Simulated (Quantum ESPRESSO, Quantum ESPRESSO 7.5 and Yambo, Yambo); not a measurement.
## A GW chain in Yambo: PbSe (Clausthalite)

Wanted: ground state, empty states, screening and self-energy for PbSe (Clausthalite).

Program: Quantum ESPRESSO 7.5 and Yambo 5.3.0. Level of theory: PBE and many-body steps on it, plane waves. Results are calculated unless marked as measured.

## (1) The structure

Symmetry: Fm-3m, No. 225, cubic system. Conventional cell: a = 6.121 Å, b = 6.121 Å, c = 6.121 Å, α = 90.00°, β = 90.00°, γ = 90.00°. Nearest to Pb lie 6 Se at 3.06 Å. Nearest to Se lie 6 Pb at 3.06 Å. Farther neighbours and most contacts between anions are not listed.

Coordinates:

```cif
data_structure
_symmetry_space_group_name_H-M 'Fm-3m'
_symmetry_Int_Tables_number 225
_cell_length_a 6.1213
_cell_length_b 6.1213
_cell_length_c 6.1213
_cell_angle_alpha 90.000
_cell_angle_beta 90.000
_cell_angle_gamma 90.000
_cell_volume 229.37
loop_
_atom_site_label
_atom_site_type_symbol
_atom_site_symmetry_multiplicity
_atom_site_Wyckoff_symbol
_atom_site_fract_x
_atom_site_fract_y
_atom_site_fract_z
_atom_site_occupancy
Pb1 Pb 4 a 0.00000 0.00000 0.00000 1
Se1 Se 4 b 0.50000 0.00000 0.00000 1
```

The cell and positions come from the Crystallography Open Database and are kept as given unless a step says otherwise. Spin-orbit coupling is left out unless a step names it.

## (2) Ground state

This step: Quantum ESPRESSO 7.5; DFT, PBE, plane waves, norm-conserving pseudopotentials.

The ground-state density comes first.

The input, pw.in:

```
&control
  calculation = 'scf'
  prefix = 'x'
  outdir = 'o'
  pseudo_dir = 'pseudo'
/
&system
  ibrav = 0
  nat = 2
  ntyp = 2
  ecutwfc = 78.0
  nbnd = 20
  force_symmorphic = .true.
/
&electrons
  conv_thr = 1e-10
  electron_maxstep = 80
  mixing_beta = 0.5
/
ATOMIC_SPECIES
  Pb 207.2 Pb.upf
  Se 78.971 Se.upf
CELL_PARAMETERS angstrom
  -0.0000000000 3.0606500000 3.0606500000
  3.0606500000 -0.0000000000 3.0606500000
  3.0606500000 3.0606500000 -0.0000000000
ATOMIC_POSITIONS crystal
  Pb 0.0000000000 0.0000000000 0.0000000000
  Se 0.5000000000 0.5000000000 0.5000000000
K_POINTS automatic
  6 6 6 0 0 0
```

The run is started by

```sh
> OMP_NUM_THREADS=1 mpirun -n 4 pw.x -nk 4 -in pw.in > pw.out
```

Log:

```text
Program PWSCF v.7.5 starts

     This program is part of the open-source Quantum ESPRESSO suite
     for quantum simulation of materials; please cite
         "P. Giannozzi et al., J. Phys.:Condens. Matter 21 395502 (2009);
         "P. Giannozzi et al., J. Phys.:Condens. Matter 29 465901 (2017);
         "P. Giannozzi et al., J. Chem. Phys. 152 154105 (2020);
     in publications or presentations arising from this work. More details at
     Message from routine setup:
     using ibrav=0 with symmetry is DISCOURAGED, use correct ibrav instead

     G-vector sticks info

     bravais-lattice index     =            0
     lattice parameter (alat)  =       8.1795  a.u.
     unit-cell volume          =     386.9614 (a.u.)^3
     number of atoms/cell      =            2
     number of atomic types    =            2
     number of electrons       =        30.00
     number of Kohn-Sham states=           20
     kinetic-energy cutoff     =      78.0000  Ry
     charge density cutoff     =     312.0000  Ry
     scf convergence threshold =      1.0E-10
     mixing beta               =       0.5000
     number of iterations used =            8  plain     mixing
     Exchange-correlation= PBE
                           (   1   4   3   4   0   0   0)

     celldm(1)=   8.179515  celldm(2)=   0.000000  celldm(3)=   0.000000
     celldm(4)=   0.000000  celldm(5)=   0.000000  celldm(6)=   0.000000

     crystal axes: (cart. coord. in units of alat)
               a(1) = (  -0.000000   0.707107   0.707107 )
               a(2) = (   0.707107  -0.000000   0.707107 )
               a(3) = (   0.707107   0.707107  -0.000000 )

     reciprocal axes: (cart. coord. in units 2 pi/alat)
               b(1) = ( -0.707107  0.707107  0.707107 )
               b(2) = (  0.707107 -0.707107  0.707107 )
               b(3) = (  0.707107  0.707107 -0.707107 )
     Pseudo is Norm-conserving + core correction, Zval = 14.0
     Generated using ONCVPSP code by D. R. Hamann
     Using radial grid of 1678 points,  6 beta functions with:
     Pseudo is Norm-conserving + core correction, Zval = 16.0
     Generated using ONCVPSP code by D. R. Hamann
     Using radial grid of 1214 points,  6 beta functions with:
     Pb               14.00   207.20000     Pb( 1.00)
     Se               16.00    78.97100     Se( 1.00)

     48 Sym. Ops., with inversion, found

   Cartesian axes

     site n.     atom                  positions (alat units)
         1        Pb     tau(   1) = (   0.0000000   0.0000000   0.0000000  )
         2        Se     tau(   2) = (   0.7071068   0.7071068   0.7071068  )

     number of k points=    16
                       cart. coord. in units 2pi/alat
        k(    1) = (   0.0000000   0.0000000   0.0000000), wk =   0.0092593
        k(    2) = (   0.1178511   0.1178511  -0.1178511), wk =   0.0740741
        k(    3) = (   0.2357023   0.2357023  -0.2357023), wk =   0.0740741
        k(    4) = (  -0.3535534  -0.3535534   0.3535534), wk =   0.0370370
        k(    5) = (   0.2357023   0.0000000  -0.0000000), wk =   0.0555556
        k(    6) = (   0.3535534   0.1178511  -0.1178511), wk =   0.2222222
        k(    7) = (  -0.2357023  -0.4714045   0.4714045), wk =   0.2222222
        k(    8) = (  -0.1178511  -0.3535534   0.3535534), wk =   0.2222222
        k(    9) = (   0.0000000  -0.2357023   0.2357023), wk =   0.1111111
        k(   10) = (   0.4714045   0.0000000  -0.0000000), wk =   0.0555556
     [... 4 further rows ...]
        k(   15) = (  -0.1178511  -0.3535534   0.5892557), wk =   0.2222222
        k(   16) = (  -0.7071068   0.2357023   0.0000000), wk =   0.1111111

     Dense  grid:    35845 G-vectors     FFT dimensions: (  45,  45,  45)

     Initial potential from superposition of free atoms

     starting charge      29.9978, renormalised to      30.0000
     Starting wfcs are   18 randomized atomic wfcs +    2 random wfcs

     per-process dynamical memory:    29.4 Mb

     Self-consistent Calculation

     iteration #  1     ecut=    78.00 Ry     beta= 0.50

     Threshold (ethr) on eigenvalues was too large:
     Diagonalizing with lowered threshold

     total energy              =    -383.29928380 Ry
     estimated scf accuracy    <       0.07372611 Ry

     iteration #  2     ecut=    78.00 Ry     beta= 0.50

     total energy              =    -383.31789555 Ry
     estimated scf accuracy    <       0.00680715 Ry

     iteration #  3     ecut=    78.00 Ry     beta= 0.50

     total energy              =    -383.31921320 Ry
     estimated scf accuracy    <       0.00064144 Ry

     iteration #  4     ecut=    78.00 Ry     beta= 0.50

     total energy              =    -383.31927828 Ry
     estimated scf accuracy    <       0.00003088 Ry

     iteration #  5     ecut=    78.00 Ry     beta= 0.50

     total energy              =    -383.31927921 Ry
     estimated scf accuracy    <       0.00000659 Ry

     iteration #  6     ecut=    78.00 Ry     beta= 0.50

     total energy              =    -383.31928097 Ry
     estimated scf accuracy    <       0.00000074 Ry

     iteration #  7     ecut=    78.00 Ry     beta= 0.50

     total energy              =    -383.31928096 Ry
     estimated scf accuracy    <       0.00000011 Ry

     iteration #  8     ecut=    78.00 Ry     beta= 0.50

     total energy              =    -383.31928098 Ry
     estimated scf accuracy    <       0.00000008 Ry

     iteration #  9     ecut=    78.00 Ry     beta= 0.50

     total energy              =    -383.31928100 Ry
     estimated scf accuracy    <          2.3E-10 Ry

     iteration # 10     ecut=    78.00 Ry     beta= 0.50

     End of self-consistent calculation

          k = 0.0000 0.0000 0.0000 (  4573 PWs)   bands (ev):

   -37.7894 -37.7894 -37.7870 -37.7870 -37.7870  -7.3297  -7.3297  -7.3297
    -7.3241  -7.3241  -4.1047   3.1820   7.6216   7.6216   7.6216  14.2055
    14.2055  14.2055  16.0233  16.0233

          k = 0.1179 0.1179-0.1179 (  4498 PWs)   bands (ev):

   -37.7892 -37.7892 -37.7869 -37.7869 -37.7869  -7.3316  -7.3316  -7.3287
    -7.3201  -7.3201  -3.8979   2.5268   7.6928   7.6928   8.0682  12.6295
    13.1534  13.1534  15.8423  16.6097

          k = 0.2357 0.2357-0.2357 (  4546 PWs)   bands (ev):

   -37.7893 -37.7893 -37.7869 -37.7869 -37.7869  -7.3436  -7.3436  -7.3273
    -7.3040  -7.3040  -3.3850   1.3213   7.8860   7.8860   8.8187  10.8403
    11.7736  11.7736  16.6118  18.0940

          k =-0.3536-0.3536 0.3536 (  4476 PWs)   bands (ev):

     [... further k-points ...]

     highest occupied, lowest unoccupied level (ev):     9.4902    9.7875

!    total energy              =    -383.31928100 Ry
     estimated scf accuracy    <          2.1E-11 Ry

     The total energy is the sum of the following terms:
     one-electron contribution =    -173.56552935 Ry
     hartree contribution      =     100.02841460 Ry
     xc contribution           =     -88.42576557 Ry
     ewald contribution        =    -221.35640068 Ry

     convergence has been achieved in  10 iterations

     XML data file, charge density, pseudopotentials, collected wavefunctions

=------------------------------------------------------------------------------=
   JOB DONE.
=------------------------------------------------------------------------------=
```

Run time: 7.6 s. Hardware: 4 MPI ranks of Arm Neoverse V1, shared host; peak memory 0.28 GiB; 30 s of CPU time.

This step gave:

| Property | Result |
| --- | --- |
| total energy | -5215.3245 eV |
| gap | 0.2973 eV |
| k of the valence top | 0, 0, -0.5 |
| k of the conduction bottom | 0, 0, -0.5 |
| least direct gap | 0.2973 eV |

The gap is direct, at (0.000, 0.000, -0.500).

## (3) Bands along the symmetry lines

Levels along a band path, at the cheap level, show where the edges lie and whether the meshes to come will hold them.

The input, pw.in:

```
&control
  calculation = 'bands'
  prefix = 'x'
  outdir = 'o'
  pseudo_dir = 'pseudo'
/
&system
  ibrav = 0
  nat = 2
  ntyp = 2
  ecutwfc = 78.0
  nbnd = 21
  force_symmorphic = .true.
/
&electrons
  conv_thr = 1e-9
  electron_maxstep = 80
  diago_full_acc = .true.
  diago_thr_init = 5e-6
/
ATOMIC_SPECIES
  Pb 207.2 Pb.upf
  Se 78.971 Se.upf
CELL_PARAMETERS angstrom
  -0.0000000000 3.0606500000 3.0606500000
  3.0606500000 -0.0000000000 3.0606500000
  3.0606500000 3.0606500000 -0.0000000000
ATOMIC_POSITIONS crystal
  Pb 0.0000000000 0.0000000000 0.0000000000
  Se 0.5000000000 0.5000000000 0.5000000000
K_POINTS crystal
  50
  0.00000000 0.00000000 0.00000000 1
  0.06250000 0.00000000 0.06250000 1
  0.12500000 0.00000000 0.12500000 1
  0.18750000 0.00000000 0.18750000 1
  0.25000000 0.00000000 0.25000000 1
  0.31250000 0.00000000 0.31250000 1
  0.37500000 0.00000000 0.37500000 1
  0.43750000 0.00000000 0.43750000 1
  0.50000000 0.00000000 0.50000000 1
  0.51562500 0.03125000 0.51562500 1
  0.53125000 0.06250000 0.53125000 1
  0.54687500 0.09375000 0.54687500 1
  0.56250000 0.12500000 0.56250000 1
  0.57812500 0.15625000 0.57812500 1
  0.59375000 0.18750000 0.59375000 1
  0.60937500 0.21875000 0.60937500 1
  0.62500000 0.25000000 0.62500000 1
  0.37500000 0.37500000 0.75000000 1
  0.32812500 0.32812500 0.65625000 1
  0.28125000 0.28125000 0.56250000 1
  0.23437500 0.23437500 0.46875000 1
  0.18750000 0.18750000 0.37500000 1
  0.14062500 0.14062500 0.28125000 1
  0.09375000 0.09375000 0.18750000 1
  0.04687500 0.04687500 0.09375000 1
  0.00000000 0.00000000 0.00000000 1
  0.06250000 0.06250000 0.06250000 1
  0.12500000 0.12500000 0.12500000 1
  0.18750000 0.18750000 0.18750000 1
  0.25000000 0.25000000 0.25000000 1
  0.31250000 0.31250000 0.31250000 1
  0.37500000 0.37500000 0.37500000 1
  0.43750000 0.43750000 0.43750000 1
  0.50000000 0.50000000 0.50000000 1
  0.50000000 0.46875000 0.53125000 1
  0.50000000 0.43750000 0.56250000 1
  0.50000000 0.40625000 0.59375000 1
  0.50000000 0.37500000 0.62500000 1
  0.50000000 0.34375000 0.65625000 1
  0.50000000 0.31250000 0.68750000 1
  0.50000000 0.28125000 0.71875000 1
  0.50000000 0.25000000 0.75000000 1
  0.50000000 0.21875000 0.71875000 1
  0.50000000 0.18750000 0.68750000 1
  0.50000000 0.15625000 0.65625000 1
  0.50000000 0.12500000 0.62500000 1
  0.50000000 0.09375000 0.59375000 1
  0.50000000 0.06250000 0.56250000 1
  0.50000000 0.03125000 0.53125000 1
  0.50000000 0.00000000 0.50000000 1
```

Log:

```text
[banner, memory and clock lines left out]
Program PWSCF v.7.5 starts

     Atomic positions and unit cell read from directory:
     o/x.save/

     Message from routine setup:
     using ibrav=0 with symmetry is DISCOURAGED, use correct ibrav instead

     G-vector sticks info

     bravais-lattice index     =            0
     lattice parameter (alat)  =       8.1795  a.u.
     unit-cell volume          =     386.9614 (a.u.)^3
     number of atoms/cell      =            2
     number of atomic types    =            2
     number of electrons       =        30.00
     number of Kohn-Sham states=           21
     kinetic-energy cutoff     =      78.0000  Ry
     charge density cutoff     =     312.0000  Ry
     Exchange-correlation= PBE
                           (   1   4   3   4   0   0   0)

     celldm(1)=   8.179515  celldm(2)=   0.000000  celldm(3)=   0.000000
     celldm(4)=   0.000000  celldm(5)=   0.000000  celldm(6)=   0.000000

     crystal axes: (cart. coord. in units of alat)
               a(1) = (  -0.000000   0.707107   0.707107 )
               a(2) = (   0.707107  -0.000000   0.707107 )
               a(3) = (   0.707107   0.707107  -0.000000 )

     reciprocal axes: (cart. coord. in units 2 pi/alat)
               b(1) = ( -0.707107  0.707107  0.707107 )
               b(2) = (  0.707107 -0.707107  0.707107 )
               b(3) = (  0.707107  0.707107 -0.707107 )
     Pseudo is Norm-conserving + core correction, Zval = 14.0
     Generated using ONCVPSP code by D. R. Hamann
     Using radial grid of 1678 points,  6 beta functions with:
     Pseudo is Norm-conserving + core correction, Zval = 16.0
     Generated using ONCVPSP code by D. R. Hamann
     Using radial grid of 1214 points,  6 beta functions with:
     Pb               14.00   207.20000     Pb( 1.00)
     Se               16.00    78.97100     Se( 1.00)

     48 Sym. Ops., with inversion, found

   Cartesian axes

     site n.     atom                  positions (alat units)
         1        Pb     tau(   1) = (   0.0000000   0.0000000   0.0000000  )
         2        Se     tau(   2) = (   0.7071068   0.7071068   0.7071068  )

     number of k points=    50
                       cart. coord. in units 2pi/alat
        k(    1) = (   0.0000000   0.0000000   0.0000000), wk =   0.0400000
        k(    2) = (   0.0000000   0.0883883   0.0000000), wk =   0.0400000
        k(    3) = (   0.0000000   0.1767767   0.0000000), wk =   0.0400000
[...]
[... 38 further rows ...]
        k(   49) = (   0.0441942   0.7071068   0.0000000), wk =   0.0400000
        k(   50) = (   0.0000000   0.7071068   0.0000000), wk =   0.0400000

     Dense  grid:    35845 G-vectors     FFT dimensions: (  45,  45,  45)

     The potential is recalculated from file :
     o/x.save/charge-density

     Starting wfcs are   18 randomized atomic wfcs +    3 random wfcs

     Band Structure Calculation

     End of band structure calculation

          k = 0.0000 0.0000 0.0000 (  4573 PWs)   bands (ev):

   -37.7895 -37.7895 -37.7870 -37.7870 -37.7870  -7.3297  -7.3297  -7.3297
    -7.3241  -7.3241  -4.1047   3.1820   7.6216   7.6216   7.6216  14.2055
    14.2055  14.2055  16.0233  16.0233  16.0233

          k = 0.0000 0.0884 0.0000 (  4537 PWs)   bands (ev):

   -37.7894 -37.7894 -37.7870 -37.7870 -37.7869  -7.3304  -7.3281  -7.3281
[...]
14.1386  14.1386  15.6864  16.3087  16.3087

          k = 0.0000 0.1768 0.0000 (  4513 PWs)   bands (ev):

[...]
14.0605  14.0605  15.0951  17.0249  17.0249

          k =-0.0000 0.2652 0.0000 (  4536 PWs)   bands (ev):

[...]
k = 0.0000 0.4419-0.0000 (  4512 PWs)   bands (ev):

[...]
k =-0.0000 0.5303 0.0000 (  4500 PWs)   bands (ev):

[...]
k = 0.0000 0.6187-0.0000 (  4488 PWs)   bands (ev):

[...]
k = 0.4640 0.4640-0.0000 (  4490 PWs)   bands (ev):

[...]
k = 0.3315 0.3315-0.0000 (  4491 PWs)   bands (ev):

[...]
k = 0.3094 0.7071-0.0000 (  4488 PWs)   bands (ev):

[...]
k = 0.2210 0.7071-0.0000 (  4494 PWs)   bands (ev):

[...]
k = 0.1768 0.7071-0.0000 (  4492 PWs)   bands (ev):

[...]
k = 0.0442 0.7071 0.0000 (  4468 PWs)   bands (ev):

[...]
14.9499  15.1352  15.5200  20.9032  21.2528

          k = 0.0000 0.7071 0.0000 (  4456 PWs)   bands (ev):

   -37.7892 -37.7892 -37.7869 -37.7867 -37.7867  -7.4527  -7.3478  -7.3051
    -7.2850  -7.2850  -2.6707   2.1073   4.5098   6.2617   6.2617  13.1965
    15.1032  15.1032  15.5418  20.8373  21.1404

     XML data file, pseudopotentials, collected wavefunctions
```

It took 6.5 s on 4 MPI ranks; peak memory 0.24 GiB; 26 s of CPU time.

Numbers from this step:

* gap: 0.2974 eV
* k of the valence top: 0.5, 0.5, 0.5
* k of the conduction bottom: 0.5, 0.5, 0.5
* least direct gap: 0.2974 eV

The gap is 0.297 eV, as in the run before at this level.

The electronic bands at the labelled points (eV, zero at the top of the highest filled band):

| point | band 12 | band 13 | band 14 | band 15 | band 16 | band 17 | band 18 | band 19 |
| --- | --- | --- | --- | --- | --- | --- | --- | --- |
| Γ | -6.31 | -1.87 | -1.87 | -1.87 | 4.72 | 4.72 | 4.72 | 6.53 |
| halfway | -7.37 | -2.60 | -2.60 | -1.63 | 2.40 | 4.57 | 4.77 | 4.77 |
| X | -7.38 | -4.98 | -3.23 | -3.23 | 3.71 | 5.61 | 5.61 | 6.05 |
| halfway | -7.60 | -4.88 | -3.10 | -2.99 | 3.87 | 5.10 | 5.33 | 5.88 |
| U | -8.04 | -4.57 | -2.72 | -2.39 | 3.40 | 4.01 | 5.45 | 5.84 |
| jump to K | -8.04 | -4.57 | -2.72 | -2.39 | 3.40 | 4.01 | 5.45 | 5.84 |
| halfway | -7.80 | -2.89 | -1.37 | -0.43 | 1.26 | 2.17 | 4.22 | 7.17 |
| Γ | -6.31 | -1.87 | -1.87 | -1.87 | 4.72 | 4.72 | 4.72 | 6.53 |
| halfway | -7.57 | -1.71 | -1.71 | -1.04 | 2.17 | 2.92 | 2.92 | 6.56 |
| L | -8.80 | -1.47 | -1.47 | 0.00 | 0.30 | 1.70 | 1.70 | 8.56 |
| halfway | -8.47 | -3.25 | -2.87 | -0.82 | 1.40 | 3.43 | 4.11 | 7.65 |
| W | -8.02 | -4.23 | -4.23 | -0.79 | 1.89 | 4.97 | 4.97 | 7.74 |
| halfway | -7.73 | -4.78 | -3.56 | -2.23 | 3.83 | 4.13 | 5.73 | 6.14 |
| X | -7.38 | -4.98 | -3.23 | -3.23 | 3.71 | 5.61 | 5.61 | 6.05 |

The electronic bands as a text plot (rows in eV, shown from -8.0 to 6.3 only):

```
    6.0 | +          ++++ +                                  ++++
    5.4 |  ++     +++++++++                                ++   +
    4.8 |++++++++++    ++  +++       ++++              ++++++  +
    4.2 | +     +++      ++   ++++++++  +++           ++     ++
    3.6 |       ++ ++++++++        ++    +++         ++      + ++
    3.0 |                  +       ++      ++       ++
    2.4 |  ++ ++           +++  +++         +++     +       +
    1.8 |    +              ++++ ++          +++++++   +++++
    1.2 |                     +++              +     ++
    0.6 |                                       + +++
    0.0 |                                       *+**
   -0.6 |                     *****          ***    *******
   -1.1 |  ***              **  *  **      **              **
   -1.7 |**   **           ***** ********************
   -2.3 |  *****         ***     ****               **       **
   -2.9 |       ***********     *                    **        **
   -3.5 |                   ****                      **     ****
   -4.1 |         *        *                            *****
   -4.7 |          ********                                 *****
   -5.3 |
   -5.9 |
   -6.5 |****                        ******
   -7.1 |    ***     *           ****      *
   -7.7 |       ***** ****      *           *              ******
         Γ           X  U|K            Γ         L        W     X
```

[end of part 1 of 3]

[Paths, hosts, dates, memory and timing lines, banners, echoed tables and standing remarks are left out of the program output.]

[Logs are printed without paths, hosts, clocks, repeated set-up lines and the standing remarks that a program may print on its own settings, such as how far it seeks lower states.]

[Runs of the session that timed out or met a known fault of the program may be left out.]

[Hosts, paths, dates, database ids (printed as entryN), source tags and the programs' standing remarks are cut or masked in the printed files.]
